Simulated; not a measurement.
# H_i (bond centre, by B) (−1) in a 96-atom cell of B (R-3m)

How does the lattice of B (R-3m) respond to H_i (bond centre, by B) at charge −1, and which states lie at the filling edge? The model is a cell of 96 host atoms with 1 H put in.

Method: plane-wave PAW DFT, PBEsol, HSE06 and PBE0; relaxation and single points of a defect supercell at fixed charge in a uniform background.

Most raw output is cut from this account.

In doubt: a hybrid run on one k-point (step 3), which bears on gaps, levels and energies.

### 1. Starting point

The cell holds 97 atoms: 96 B and 1 H. Its edges and angles: a = 10.057 Å, b = 10.057 Å, c = 10.057 Å, α = 58.0°, β = 58.0°, γ = 58.0°. It derives from B (space group R-3m). Nearest the centre at fractional (0.500, 0.648, 0.352): H97 at 0.01 Å, B80 at 0.89 Å, B35 at 0.89 Å, B29 at 1.55 Å, B74 at 1.55 Å, B79 at 2.18 Å, B36 at 2.18 Å, B52 at 2.22 Å. The cell carries charge −1.

Screening for the image-charge correction: ε∞ = (10.40, 10.40, 7.74), ε0 = (10.58, 10.58, 7.78), from a response run on this crystal (DFPT, PBEsol) at that run's own cell.

The cell's shortest repeat is 9.8 Å.

### 2. Relaxing the atoms, PBEsol

Each atom starts 0.05 Å or so off its site in a random direction: a symmetric start keeps its symmetry, and would miss off-centre moves and Jahn–Teller distortions. Forces are taken at one point at (¼, ¼, ¼). The cell holds 1 electron more than the neutral one, with a uniform background that keeps it neutral on the whole.

qm1.relax/input.yaml

```yaml
crystal:
  lattice:
    - [2.43814393, 1.40766305, 4.16643309]
    - [-2.43814393, 1.40766305, 4.16643309]
    - [0.0, -2.8153261, 4.16643309]
  atoms:
    - { symbol: B, position: [0.010617, 0.653823, 0.010617] }
    - { symbol: B, position: [0.010617, 0.010617, 0.653823] }
    - { symbol: B, position: [0.653823, 0.010617, 0.010617] }
    - { symbol: B, position: [0.346177, 0.989383, 0.989383] }
    - { symbol: B, position: [0.989383, 0.346177, 0.989383] }
    - { symbol: B, position: [0.989383, 0.989383, 0.346177] }
    - { symbol: B, position: [0.221588, 0.629808, 0.221588] }
    - { symbol: B, position: [0.221588, 0.221588, 0.629808] }
    - { symbol: B, position: [0.629808, 0.221588, 0.221588] }
    - { symbol: B, position: [0.370192, 0.778412, 0.778412] }
    - { symbol: B, position: [0.778412, 0.370192, 0.778412] }
    - { symbol: B, position: [0.778412, 0.778412, 0.370192] }
  supercell: [2, 2, 2]
  defects:
    - { interstitial: { symbol: H, position: [0.5, 0.647233, 0.352767] } }
total_charge: -1
basis:
  ecutwfc: 420
  xc_grid: 2
hamiltonian:
  xc: pbesol
  pseudopotentials: { kind: paw, paw: { folder: soft_1 }, xc_functional: pbe }
kpoints:
  mp_grid: { grid: [1, 1, 1], shift: [0.25, 0.25, 0.25] }
scf:
  occupations: { method: fixed }
  max_iter: 60
output:
  forces: true
  charged_corrections:
    epsilon: [10.4, 10.4, 7.74]
    static_epsilon: [10.58, 10.58, 7.78]
    defect_position: [0.5, 0.647945, 0.352055]
relax:
  f_tol: 0.02
  max_steps: 60
  random_displacement: { amplitude: 0.05, seed: 4997 }
checkpoint:
  write: "../qm1.relax.run"
  compress: false
  write_wavefunctions: true
  write_every: 100000
```

Started as:

```sh
$ dft run input.yaml --threads 8 --pin off --max-ram 18841MiB --backend cpu --events-out ev --progress --plain --runs-dir out
```

The job ended after 63 s (8 threads of Arm Neoverse V2, shared host; peak memory 1.3 GiB).

Step by step:

| step | energy less that of the first step (eV) | largest force component (eV/Å) |
| --- | --- | --- |
| 1 | 0.0000 | 14.4885 |
| 2 | -4.8698 | 8.0629 |
| 3 | -8.1979 | 3.5764 |
| 4 | -9.0314 | 0.6838 |
| 5 | -8.8744 | 2.1848 |
| 6 | -9.3192 | 0.4947 |
| 7 | -9.3599 | 0.5190 |
| 8 | -9.4467 | 0.4221 |
| 9 | -9.5414 | 0.6107 |
| 10 | -9.6403 | 0.7064 |
| 11 | -9.7876 | 0.7755 |
| 12 | -9.9812 | 0.5118 |
| 13 | -10.1500 | 0.4702 |
| 14 | -10.3413 | 0.3845 |
| 15 | -10.4310 | 0.4896 |
| 16 | -10.3950 | 0.4132 |
| 17 | -10.5226 | 0.0914 |
| 18 | -10.5191 | 0.1632 |
| 19 | -10.5274 | 0.1324 |
| 20 | -10.5266 | 0.0849 |
| 21 | -10.5303 | 0.0133 |

Relaxation steps 5, 16, 18, 20 were tried and not accepted.

The atoms that moved most (Å, from the sites as typed, ahead of the random displacement, the mean shift of all atoms taken out):

```
atom      dx      dy      dz  length
 H97   0.708   1.233  -1.079   1.785
 B35  -0.069  -0.008   0.027   0.075
 B34  -0.034  -0.039   0.034   0.062
 B75  -0.043  -0.033   0.027   0.060
 B58   0.054  -0.009   0.026   0.060
 B74  -0.007   0.052   0.023   0.058
 B59   0.018  -0.039   0.034   0.055
 B73   0.029  -0.033   0.027   0.051
```

The largest force component ends at 0.0133 eV/Å, within the tolerance of 0.02 eV/Å. The energy fell by 10.53 eV, counted from the randomly displaced start.

Neighbours of H97 at the end:

```
atom  distance (Å)
 B74         1.442
 B80         1.600
  B6         1.896
 B79         1.946
 B81         1.949
 B73         1.967
 B75         1.971
 B41         2.124
 B64         2.126
```

### 3. Relaxation, HSE06

A change of functional changes the forces, most of all where a carrier localises, so the structure is relaxed again under HSE06.

qm1.hrelax/input.yaml

```yaml
crystal:
  checkpoint: "../qm1.relax.run"
  host: checkpoint
total_charge: -1
basis:
  ecutwfc: 420
  xc_grid: 2
hamiltonian:
  xc: hse06
  pseudopotentials: { kind: paw, paw: { folder: soft_1 } }
kpoints:
  mp_grid: { grid: [1, 1, 1], shift: [0.25, 0.25, 0.25] }
scf:
  occupations: { method: fixed }
  max_iter: 60
output:
  forces: true
  charged_corrections:
    epsilon: [10.4, 10.4, 7.74]
    static_epsilon: [10.58, 10.58, 7.78]
    defect_position: [0.5, 0.647945, 0.352055]
relax:
  f_tol: 0.03
  max_steps: 40
  escape_saddle: false
checkpoint:
  read: "../qm1.relax.run"
  write: "../qm1.hrelax.run"
  compress: false
  write_wavefunctions: true
  write_every: 100000
```

Run time: 6.6 min. Hardware: 8 threads; peak memory 2 GiB.

Relaxation path:

| step | energy less that of the first step (eV) | largest force component (eV/Å) |
| --- | --- | --- |
| 1 | 0.0000 | 0.1712 |
| 2 | -0.0180 | 0.0897 |
| 3 | -0.0250 | 0.0657 |
| 4 | -0.0268 | 0.0698 |
| 5 | 0.5821 | 1.1861 |
| 6 | -0.0299 | 0.0491 |
| 7 | -0.0303 | 0.0153 |
| 8 | -0.0303 | 0.0153 |

Relaxation step 5 was tried and not accepted.

The atoms that moved most (Å):

```
atom      dx      dy      dz  length
 H97   0.003  -0.067   0.061   0.091
 B80  -0.001   0.006  -0.023   0.023
 B58   0.017  -0.006  -0.003   0.018
 B74  -0.001  -0.006  -0.016   0.017
 B35  -0.015  -0.006  -0.004   0.017
 B81   0.001   0.016   0.004   0.017
 B79  -0.001   0.016   0.004   0.016
 B60  -0.010   0.008   0.003   0.013
```

The largest force component ends at 0.0153 eV/Å, within the tolerance of 0.03 eV/Å. The energy fell by 0.03 eV.

Neighbours of H97 at the end:

| atom | distance (Å) |
| --- | --- |
| B74 | 1.398 |
| B80 | 1.491 |
| B6 | 1.935 |
| B81 | 1.948 |
| B79 | 1.949 |
| B75 | 2.025 |
| B73 | 2.026 |
| B64 | 2.192 |
| B41 | 2.193 |

### 4. Single point

This run also reports how far each state near the gap is spread.

qm1.hyb/input.yaml

```yaml
crystal:
  checkpoint: "../qm1.hrelax.run"
  host: checkpoint
total_charge: -1
basis:
  ecutwfc: 420
  xc_grid: 2
hamiltonian:
  xc: hse06
  pseudopotentials: { kind: paw, paw: { folder: soft_1 } }
kpoints:
  mp_grid: { grid: [1, 1, 1], shift: [0.25, 0.25, 0.25] }
scf:
  occupations: { method: fixed }
  max_iter: 60
output:
  forces: true
  charged_corrections:
    epsilon: [10.4, 10.4, 7.74]
    static_epsilon: [10.58, 10.58, 7.78]
    defect_position: [0.5, 0.647945, 0.352055]
  eigenvalues: true
  eigenstates: { localisation: true }
  populations: true
checkpoint:
  read: "../qm1.hrelax.run"
  write: "../qm1.hyb.run"
  compress: false
  write_wavefunctions: false
  write_every: 100000
```

The job ended after 0.28 s (8 threads; peak memory 0.16 GiB).

The input was rejected at the start.

The program's message: “Error: inconsistent input (output.charged_corrections.static_epsilon): in a host of one element the moves of its sublattices along the charge's field cancel in the sum by which one of two constants is …”

### 5. Single point, PBE0

PBE0 on the same structure is run to see how far the result rests on the functional; the sampling changes too, to a 2×2×2 shifted mesh, so differences hold both changes.

The sampling is now a 2×2×2 shifted mesh.

qm1.hyb2/input.yaml

```yaml
crystal:
  checkpoint: "../qm1.hrelax.run"
  host: checkpoint
total_charge: -1
basis:
  ecutwfc: 420
  xc_grid: 2
hamiltonian:
  xc: pbe0
  pseudopotentials: { kind: paw, paw: { folder: soft_1 } }
kpoints:
  mp_grid: { grid: [2, 2, 2], shift: [0.5, 0.5, 0.5] }
scf:
  occupations: { method: fixed }
  max_iter: 60
output:
  forces: true
  charged_corrections:
    epsilon: [10.4, 10.4, 7.74]
    static_epsilon: [10.58, 10.58, 7.78]
    defect_position: [0.5, 0.647945, 0.352055]
  eigenvalues: true
checkpoint:
  read: "../qm1.hrelax.run"
  write: "../qm1.hyb2.run"
  compress: false
  write_wavefunctions: false
  write_every: 100000
```

Elapsed: 0.26 s, on 8 threads; peak memory 0.16 GiB.

The program refused the input before any cycle.

The program's message: “Error: inconsistent input (output.charged_corrections.static_epsilon): in a host of one element the moves of its sublattices along the charge's field cancel in the sum by which one of two constants is …”

### 6. Summary of results

```yaml
charge: −1
total_moment: none, the run has no spin polarisation
energy_gained_in_the_first_finished_relaxation_of_this_state_as_set_up: 10.53 eV, from the start as set up
largest_displacement_from_the_places_given_at_the_start_hse06: 1.72 Å, counted against the far atoms
neighbours_of_h97_hse06: B 1.40, B 1.49, B 1.94, B 1.95, B 1.95, B 2.03, B 2.03 Å
```

At charge −1 the cell relaxes by 10.53 eV from its start (a figure that depends in part on that start) in its first finished relaxation; after the last one (HSE06) atoms stand up to 1.72 Å from the places given at the start. The energy fell by 10.530 eV from the randomly displaced start; against the sites as typed, H97 ends farthest off, by 1.79 Å, once the mean shift is taken out. H97 ends 1.79 Å from where it was put, so the defect's name tells the start alone. Under HSE06, first to last step the energy falls by 0.030 eV; the largest move, 0.09 Å, is that of H97. The character of the states at the filling edge was not obtained, because no run with that analysis finished for this charge. Keep in mind: one k-point off the zone centre stands for the whole zone.

[Logs are printed without paths, hosts, clocks, repeated set-up lines and the standing remarks that a program may print on its own settings, such as how far it seeks lower states.]

[Hosts, paths, dates, database ids (printed as entryN), source tags and the programs' standing remarks are cut or masked in the printed files.]

[A defect's name tells the site on which it was built; relaxed atoms can leave that site.]

[For some hosts the program warned that the k-mesh of the response run may be too coarse for force constants and the static dielectric constant; such warnings are not shown here.]
